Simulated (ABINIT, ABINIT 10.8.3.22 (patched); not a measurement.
## How the form of the self-energy moves the gap of NbAgO3 (Pm-3m)

How much does the gap of NbAgO3 (Pm-3m) depend on the approximation to the self-energy?

Main program and level: ABINIT 10.8.3.22 (patched build); LDA and many-body steps on it, plane waves.

## Step 1: Starting point

Symmetry: Pm-3m, No. 221, cubic system. Conventional cell: a = 4.024 Å, b = 4.024 Å, c = 4.024 Å, α = 90.00°, β = 90.00°, γ = 90.00°. Nb has 6 O at 2.01 Å nearest. Nearest to Ag lie 12 O at 2.85 Å. Nearest to O lie 2 Nb at 2.01 Å. Farther neighbours and most contacts between anions are not listed.

The cell and positions are those that the Materials Project relaxed with its own functionals (PBE, PBE+U or r2SCAN), kept fixed.

## Step 2: Empty states on the mesh, 2×2×2 mesh, 142 bands

This step: ABINIT 10.8.3.22 (patched build); DFT, LDA, plane waves, norm-conserving pseudopotentials.

The sums over transitions need many empty states on a uniform mesh; this step solves for them.

File run.abi:

```
acell 3*1.0 Angstrom
rprim 
  4.023986000000 0.000000000000 0.000000000000
  0.000000000000 4.023986000000 0.000000000000
  0.000000000000 0.000000000000 4.023986000000
ntypat 3
znucl 41 47 8
natom 5
typat 1 2 3 3 3
xred 
  0.000000000000 0.000000000000 0.000000000000
  0.500000000000 0.500000000000 0.500000000000
  0.500000000000 0.000000000000 0.000000000000
  0.000000000000 0.500000000000 0.000000000000
  0.000000000000 0.000000000000 0.500000000000
pp_dirpath "pseudos"
pseudos "Nb.upf, Ag.upf, O.upf"
ecut 39
ngkpt 2 2 2
nshiftk 1
shiftk 0 0 0
kptopt 1
chksymbreak 0
iscf -2
irdden 1
istwfk *1
nband 142
nbdbuf 12
tolwfr 1e-09
nstep 60
prtvol 0
indata_prefix "in"
outdata_prefix "out"
tmpdata_prefix "tmp"
```

Launch:

```
$ abinit run.abi > log
```

Numbers of over 12 decimals in the logs are rounded to 6 here.

The log of the run:

```text
.Version 10.8.3.22 of ABINIT. v10.8.2 released Aug 2026.

 Symmetries : space group Pm -3 m (#221); Bravais cP (primitive cubic)
[... echo of the input left out ...]
== DATASET  1 ==================================================================
-   mpi_nproc: 1, omp_nthreads: -1 (-1 if OMP is not activated)

--- !DatasetInfo
iteration_state: {dtset: 1, }
dimensions: {natom: 5, nkpt: 4, mband: 142, nsppol: 1, nspinor: 1, nspden: 1, mpw: 5137, }
cutoff_energies: {ecut:  39.0, pawecutdg:  -1.0, }
[...]
2.77790    2.81049    2.81049    2.82939    2.82939    2.82939    2.87855    2.87855
   2.87855    2.89746    2.89746    2.89746    2.97889    2.97889    2.97889    2.99970
   3.00274    3.00276    3.05434    3.05434    3.05882    3.06138
 prteigrs : prtvol=0 or 1, do not print more k-points.

== END DATASET(S) ==============================================================
================================================================================

 -outvars: echo values of variables after computation  --------
            nband         142
             nkpt           4
          spgroup         221
 [... the other variables as echoed above ...]

 Calculation completed.
```

It took 97 s on 1 MPI rank of Arm Neoverse V1, shared host; peak memory 0.11 GiB.

This step gave:

```
gap                                                           : 1.309 eV
k of the valence top                                          : 0.5, 0.5, 0
k of the conduction bottom                                    : 0.5, 0, 0
least direct gap                                              : 1.513 eV
k points computed                                             : 4
lowest point of the top converged band, above the valence top : 70.6544 eV
```

On this mesh the gap is 1.309 eV.

The density comes from a self-consistent run that is not shown.

## Step 3: Screening, 2×2×2 mesh, 68 bands, screening to 114.3 eV

The RPA dielectric matrix is built and inverted for each q.

This step: RPA screening on LDA, plane waves, norm-conserving pseudopotentials.

Changes to run.abi since step 2:

```diff
@@ -23,10 +23,11 @@
 chksymbreak 0
-iscf -2
-irdden 1
 istwfk *1
-nband 142
-nbdbuf 12
-tolwfr 1e-09
-nstep 60
-prtvol 0
+occopt 1
+irdwfk 1
+optdriver 3
+nband 68
+ecuteps 4.2
+inclvkb 2
+awtr 1
+symchi 1
 indata_prefix "in"
```

Launch:

```
$ abinit run.abi > log
```

The log of the run:

```text
.Version 10.8.3.22 of ABINIT. v10.8.2 released Aug 2026.

 Symmetries : space group Pm -3 m (#221); Bravais cP (primitive cubic)
[... echo of the input left out ...]
== DATASET  1 ==================================================================
-   mpi_nproc: 1, omp_nthreads: -1 (-1 if OMP is not activated)

--- !DatasetInfo
iteration_state: {dtset: 1, }
dimensions: {natom: 5, nkpt: 4, mband: 68, nsppol: 1, nspinor: 1, nspden: 1, mpw: 5137, }
cutoff_energies: {ecut:  39.0, pawecutdg:  -1.0, }
electrons: {nelect:   5.00000000E+01, charge:   0.00000000E+00, occopt:   1.00000000E+00, tsmear:   1.00000000E-02, }

 SCREENING: Calculation of the susceptibility and dielectric matrices

 Based on a program developped by R.W. Godby, V. Olevano, G. Onida, and L. Reining.
 Incorporated in ABINIT by V. Olevano, G.-M. Rignanese, and M. Torrent.
.Using double precision arithmetic ; gwpc =  8

[... cell and pseudopotentials left out ...]
--------------------------------------------------------------------------------

 ==== K-mesh for the wavefunctions ====
 Number of points in the irreducible wedge :     4
[... list of points left out ...]
 Together with 48 symmetry operations and time-reversal symmetry
 yields     8 points in the full Brillouin Zone.

 ==== Q-mesh for the screening function ====
 Number of points in the irreducible wedge :     4
[... list of points left out ...]
 Together with 48 symmetry operations and time-reversal symmetry
 yields     8 points in the full Brillouin Zone.

 setmesh: FFT mesh size selected  =    30x   30x   30
          total number of points  =        27000

 vcoul_init : cutoff-mode = AUXILIARY_FUNCTION
 q-points for optical limit:   1
     1)      0.000010    0.000020    0.000030

- screening: taking advantage of time-reversal symmetry
- Maximum band index for partially occupied states nbvw = 25
- Remaining bands to be divided among processors   nbcw = 43
- Number of bands treated by each node ~43

 Number of electrons calculated from density =   50.0000; Expected =   50.0000
 average of density, n =  0.113711
 r_s =    1.2805
 omega_plasma =   32.5280 [eV]

 calculating chi0 at frequencies [eV] :
  1    0.000000E+00    0.000000E+00
  2    0.000000E+00    3.252802E+01

--------------------------------------------------------------------------------
  q-point number  1        q = ( 0.000000, 0.000000, 0.000000) [r.l.u.]
--------------------------------------------------------------------------------
[... chi0 elements left out ...]
 For q-point:  0.000010 0.000020 0.000030
  dielectric constant =  18.3047
  dielectric constant without local fields =  19.2326

  Average fulfillment of the sum rule on Im[epsilon] for q-point    1 :     35.82  [%]
[... wings left out ...]
  q-point number  2        q = ( 0.500000, 0.000000, 0.000000) [r.l.u.]
--------------------------------------------------------------------------------
[... chi0 elements left out ...]
  Average fulfillment of the sum rule on Im[epsilon] for q-point    2 :     45.81  [%]

 [... 2 further q-points ...]
```

Run time: 24 s. Hardware: 1 MPI rank; peak memory 0.23 GiB.

Numbers from this step:

| Quantity | Value |
| --- | --- |
| ε∞ with local fields, on this mesh, along the program's q direction | 18.30 |
| the same without local fields | 19.23 |
| plasma frequency | 32.53 eV |
| plane waves in the screening matrix | 179 |

Local fields lower ε∞ by 5 %. On a Γ-centred mesh this coarse the value itself is usually too large, while a short band sum pulls it down.

## Step 4: G0W0, Godby-Needs plasmon pole

The self-energy is evaluated for the states that the input lists, and the levels follow from it, in one-shot runs by the linearised quasiparticle equation.

This step: G0W0 on LDA, plane waves, norm-conserving pseudopotentials.

Changes to run.abi since step 3:

```diff
@@ -26,8 +26,19 @@
 irdwfk 1
-optdriver 3
+optdriver 4
 nband 68
+gwcalctyp 0
+ecutsigx 39
+symsigma 1
+nkptgw 3
+kptgw 
+  0.5000000000 0.5000000000 0.0000000000
+  0.5000000000 0.0000000000 0.0000000000
+  0.0000000000 0.0000000000 0.0000000000
+bdgw 
+  23 27
+  24 28
+  23 28
 ecuteps 4.2
-inclvkb 2
-awtr 1
-symchi 1
+irdscr 1
+ppmodel 1
 indata_prefix "in"
```

Launch:

```
$ abinit run.abi > log
```

The log of the run:

```text
.Version 10.8.3.22 of ABINIT. v10.8.2 released Aug 2026.

 Symmetries : space group Pm -3 m (#221); Bravais cP (primitive cubic)
[... echo of the input left out ...]
== DATASET  1 ==================================================================
-   mpi_nproc: 1, omp_nthreads: -1 (-1 if OMP is not activated)

--- !DatasetInfo
iteration_state: {dtset: 1, }
dimensions: {natom: 5, nkpt: 4, mband: 68, nsppol: 1, nspinor: 1, nspden: 1, mpw: 5137, }
cutoff_energies: {ecut:  39.0, pawecutdg:  -1.0, }
electrons: {nelect:   5.00000000E+01, charge:   0.00000000E+00, occopt:   1.00000000E+00, tsmear:   1.00000000E-02, }

 SIGMA: Calculation of the GW corrections

 Based on a program developped by R.W. Godby, V. Olevano, G. Onida, and L. Reining.
 Incorporated in ABINIT by V. Olevano, G.-M. Rignanese, and M. Torrent.
.Using double precision arithmetic ; gwpc =  8

[... cell and pseudopotentials left out ...]
--------------------------------------------------------------------------------

 ==== K-mesh for the wavefunctions ====
 Number of points in the irreducible wedge :     4
[... list of points left out ...]
 Together with 48 symmetry operations and time-reversal symmetry
 yields     8 points in the full Brillouin Zone.

 ==== Q-mesh for screening function ====
 Number of points in the irreducible wedge :     4
[... list of points left out ...]
 Together with 48 symmetry operations and time-reversal symmetry
 yields     8 points in the full Brillouin Zone.

 vcoul_init : cutoff-mode = AUXILIARY_FUNCTION
 q-points for optical limit:   1
     1)      0.000010    0.000020    0.000030
 setmesh: FFT mesh size selected  =    45x   45x   45
          total number of points  =        91125

 Number of electrons calculated from density =   50.0000; Expected =   50.0000
 average of density, n =  0.113711
 r_s =    1.2805
 omega_plasma =   32.5280 [eV]

 === KS Band Gaps ===
  >>>> For spin  1
   Minimum direct gap =   1.5134 [eV], located at k-point      :   0.5000  0.0000  0.0000
   Fundamental gap    =   1.3087 [eV], Top of valence bands at :   0.5000  0.5000  0.0000
                                       Bottom of conduction at :   0.5000  0.0000  0.0000
 SIGMA fundamental parameters:
 PLASMON POLE MODEL  1
 number of plane-waves for SigmaX                 5137
 number of plane-waves for SigmaC and W            179
 number of plane-waves for wavefunctions          5137
 number of bands                                    68
 number of independent spin polarizations            1
 number of spinorial components                      1
 number of k-points in IBZ                           4
 number of q-points in IBZ                           4
 number of symmetry operations                      48
 number of k-points in BZ                            8
 number of q-points in BZ                            8
 number of frequencies for dSigma/dE                 9
 frequency step for dSigma/dE [eV]                0.25
 number of omega for Sigma on real axis              0
 max omega for Sigma on real axis  [eV]           0.00
 zcut for avoiding poles [eV]                     0.10

 EPSILON^-1 parameters (SCR file):
 dimension of the eps^-1 matrix on file            179
 dimension of the eps^-1 matrix used               179
 number of plane-waves for wavefunctions          5137
 number of bands                                    68
 number of q-points in IBZ                           4
 number of frequencies                               2
 number of real frequencies                          1
 number of imag frequencies                          1

 matrix elements of self-energy operator (all in [eV])

 Perturbative Calculation

--- !SelfEnergy_ee
iteration_state: {dtset: 1, }
kpoint     : [   0.500,    0.500,    0.000, ]
spin       : 1
KS_gap     :    3.797
QP_gap     :    5.032
Delta_QP_KS:    1.235
data: !SigmaeeData |
     Band     E0 <VxcDFT>   SigX SigC(E0)      Z dSigC/dE  Sig(E)    E-E0       E
       23   5.202 -23.628 -29.334   5.631   0.787  -0.271 -23.688  -0.059   5.143
       24   5.202 -23.628 -29.334   5.631   0.787  -0.271 -23.688  -0.059   5.143
       25   5.828 -21.234 -26.089   5.436   0.765  -0.308 -20.790   0.445   6.272
       26   9.625 -18.661 -12.514  -3.997   0.781  -0.281 -16.982   1.680  11.304
       27   9.625 -18.661 -12.514  -3.997   0.781  -0.281 -16.982   1.680  11.304

--- !SelfEnergy_ee
iteration_state: {dtset: 1, }
kpoint     : [   0.500,    0.000,    0.000, ]
spin       : 1
KS_gap     :    1.513
QP_gap     :    2.928
Delta_QP_KS:    1.414
data: !SigmaeeData |
     Band     E0 <VxcDFT>   SigX SigC(E0)      Z dSigC/dE  Sig(E)    E-E0       E
       24   5.623 -22.855 -28.360   5.689   0.777  -0.287 -22.712   0.143   5.766
[...]
--- !SelfEnergy_ee
iteration_state: {dtset: 1, }
kpoint     : [   0.000,    0.000,    0.000, ]
spin       : 1
KS_gap     :    2.559
QP_gap     :    3.641
Delta_QP_KS:    1.081
data: !SigmaeeData |
     Band     E0 <VxcDFT>   SigX SigC(E0)      Z dSigC/dE  Sig(E)    E-E0       E
[...]
26   7.287 -16.852 -10.956  -4.048   0.808  -0.238 -15.359   1.493   8.780
       27   7.287 -16.852 -10.956  -4.048   0.808  -0.238 -15.359   1.493   8.780
       28   7.287 -16.852 -10.956  -4.048   0.808  -0.238 -15.359   1.493   8.780

== END DATASET(S) ==============================================================
================================================================================

 -outvars: echo values of variables after computation  --------
           etotal      0.0000000000E+00
            nband          68
             nkpt           4
          spgroup         221
 [... the other variables as echoed above ...]

 Calculation completed.
```

It took 16 s on 1 MPI rank; peak memory 0.28 GiB.

Numbers from this step:

```yaml
g0w0_gap_on_the_points_computed: 2.421 eV
starting_gap_on_the_mesh: 1.309 eV
k_of_the_valence_top: 0.5, 0.5, 0
k_of_the_conduction_bottom: 0.5, 0, 0
z_at_the_valence_top: 0.765
z_at_the_conduction_bottom: 0.809
least_direct_g0w0_gap_on_the_computed_points: 2.927 eV
```

The gap on the mesh goes from 1.31 eV to 2.42 eV, a correction of +1.11 eV.

## Step 5: G0W0, Hybertsen-Louie plasmon pole

Changes to run.abi since step 4:

```diff
@@ -42,3 +42,3 @@
 irdscr 1
-ppmodel 1
+ppmodel 2
 indata_prefix "in"
```

Launch:

```
$ abinit run.abi > log
```

The log of the run:

```text
.Version 10.8.3.22 of ABINIT. v10.8.2 released Aug 2026.

 Symmetries : space group Pm -3 m (#221); Bravais cP (primitive cubic)
[... echo of the input left out ...]
== DATASET  1 ==================================================================
-   mpi_nproc: 1, omp_nthreads: -1 (-1 if OMP is not activated)

--- !DatasetInfo
iteration_state: {dtset: 1, }
dimensions: {natom: 5, nkpt: 4, mband: 68, nsppol: 1, nspinor: 1, nspden: 1, mpw: 5137, }
cutoff_energies: {ecut:  39.0, pawecutdg:  -1.0, }
electrons: {nelect:   5.00000000E+01, charge:   0.00000000E+00, occopt:   1.00000000E+00, tsmear:   1.00000000E-02, }

 SIGMA: Calculation of the GW corrections

 Based on a program developped by R.W. Godby, V. Olevano, G. Onida, and L. Reining.
 Incorporated in ABINIT by V. Olevano, G.-M. Rignanese, and M. Torrent.
.Using double precision arithmetic ; gwpc =  8

[... cell and pseudopotentials left out ...]
--------------------------------------------------------------------------------

 ==== K-mesh for the wavefunctions ====
 Number of points in the irreducible wedge :     4
[... list of points left out ...]
 Together with 48 symmetry operations and time-reversal symmetry
 yields     8 points in the full Brillouin Zone.

 ==== Q-mesh for screening function ====
 Number of points in the irreducible wedge :     4
[... list of points left out ...]
 Together with 48 symmetry operations and time-reversal symmetry
 yields     8 points in the full Brillouin Zone.

 vcoul_init : cutoff-mode = AUXILIARY_FUNCTION
 q-points for optical limit:   1
     1)      0.000010    0.000020    0.000030
 setmesh: FFT mesh size selected  =    45x   45x   45
          total number of points  =        91125

 Number of electrons calculated from density =   50.0000; Expected =   50.0000
[...]
number of plane-waves for wavefunctions          5137
 number of bands                                    68
 number of q-points in IBZ                           4
 number of frequencies                               2
 number of real frequencies                          1
 number of imag frequencies                          1

 matrix elements of self-energy operator (all in [eV])

 Perturbative Calculation

--- !SelfEnergy_ee
iteration_state: {dtset: 1, }
kpoint     : [   0.500,    0.500,    0.000, ]
spin       : 1
KS_gap     :    3.797
QP_gap     :    5.698
Delta_QP_KS:    1.901
data: !SigmaeeData |
     Band     E0 <VxcDFT>   SigX SigC(E0)      Z dSigC/dE  Sig(E)    E-E0       E
       23   5.202 -23.628 -29.334   5.938   0.857  -0.167 -23.430   0.199   5.401
       24   5.202 -23.628 -29.334   5.938   0.857  -0.167 -23.430   0.199   5.401
       25   5.828 -21.234 -26.089   5.112   0.852  -0.173 -21.014   0.220   6.047
[...]
--- !SelfEnergy_ee
iteration_state: {dtset: 1, }
kpoint     : [   0.500,    0.000,    0.000, ]
spin       : 1
KS_gap     :    1.513
QP_gap     :    3.221
Delta_QP_KS:    1.708
data: !SigmaeeData |
     Band     E0 <VxcDFT>   SigX SigC(E0)      Z dSigC/dE  Sig(E)    E-E0       E
[...]
--- !SelfEnergy_ee
iteration_state: {dtset: 1, }
kpoint     : [   0.000,    0.000,    0.000, ]
spin       : 1
KS_gap     :    2.559
QP_gap     :    4.466
Delta_QP_KS:    1.907
data: !SigmaeeData |
     Band     E0 <VxcDFT>   SigX SigC(E0)      Z dSigC/dE  Sig(E)    E-E0       E
[...]
27   7.287 -16.852 -10.956  -3.779   0.874  -0.145 -15.003   1.849   9.137
       28   7.287 -16.852 -10.956  -3.779   0.874  -0.145 -15.003   1.849   9.137

== END DATASET(S) ==============================================================
================================================================================

 -outvars: echo values of variables after computation  --------
           etotal      0.0000000000E+00
            nband          68
             nkpt           4
          spgroup         221
 [... the other variables as echoed above ...]

 Calculation completed.
```

Run time: 15 s. Hardware: 1 MPI rank; peak memory 0.28 GiB.

This step gave:

* G0W0 gap on the points computed: 2.967 eV
* starting gap on the mesh: 1.309 eV
* k of the valence top: 0.5, 0.5, 0
* k of the conduction bottom: 0.5, 0, 0
* Z at the valence top: 0.852
* Z at the conduction bottom: 0.875
* least direct G0W0 gap on the computed points: 3.221 eV

Against G0W0 in ABINIT (2×2×2 mesh, 68 bands, screening to 114.3 eV, Godby-Needs plasmon pole), the gap moves by +0.546 eV.

## Step 6: G0W0, Engel-Farid plasmon pole

Changes to run.abi since step 5:

```diff
@@ -42,3 +42,3 @@
 irdscr 1
-ppmodel 2
+ppmodel 4
 indata_prefix "in"
```

Launch:

```
$ abinit run.abi > log
```

The log of the run:

```text
.Version 10.8.3.22 of ABINIT. v10.8.2 released Aug 2026.

 Symmetries : space group Pm -3 m (#221); Bravais cP (primitive cubic)
[... echo of the input left out ...]
== DATASET  1 ==================================================================
-   mpi_nproc: 1, omp_nthreads: -1 (-1 if OMP is not activated)

--- !DatasetInfo
iteration_state: {dtset: 1, }
dimensions: {natom: 5, nkpt: 4, mband: 68, nsppol: 1, nspinor: 1, nspden: 1, mpw: 5137, }
cutoff_energies: {ecut:  39.0, pawecutdg:  -1.0, }
[...]
Band     E0 <VxcDFT>   SigX SigC(E0)      Z dSigC/dE  Sig(E)    E-E0       E
[...]
27   7.287 -16.852 -10.956  -4.051   0.818  -0.223 -15.343   1.509   8.796
       28   7.287 -16.852 -10.956  -4.051   0.818  -0.223 -15.343   1.509   8.796

== END DATASET(S) ==============================================================
================================================================================

 -outvars: echo values of variables after computation  --------
           etotal      0.0000000000E+00
            nband          68
             nkpt           4
          spgroup         221
 [... the other variables as echoed above ...]

 Calculation completed.
```

The job ended after 9.4 s (1 MPI rank; peak memory 0.28 GiB).

This step gave:

* G0W0 gap on the points computed: 2.389 eV
* starting gap on the mesh: 1.309 eV
* k of the valence top: 0.5, 0.5, 0
* k of the conduction bottom: 0.5, 0, 0
* least direct G0W0 gap on the computed points: 2.885 eV

Against G0W0 in ABINIT (2×2×2 mesh, 68 bands, screening to 114.3 eV, Godby-Needs plasmon pole), the gap moves by −0.032 eV.

(Part 1 of 2 ends here.)

[Paths, hosts, dates, memory and timing lines, banners, echoed tables and standing remarks are left out of the program output.]

[Logs are printed without paths, hosts, clocks, repeated set-up lines and the standing remarks that a program may print on its own settings, such as how far it seeks lower states.]

[Runs of the session that timed out or met a known fault of the program may be left out.]

[Hosts, paths, dates, database ids (printed as entryN), source tags and the programs' standing remarks are cut or masked in the printed files.]

[G0W0 gaps are taken among the corrected bands and points alone; a level outside them can change the order at an edge.]

[Where the unnamed code stands beside ABINIT at settings called matched, ABINIT's density can come from a denser mesh and the files from another edition; pairs whose starting gaps differed by over 0.03 eV were left out, so agreement reads better than it is.]
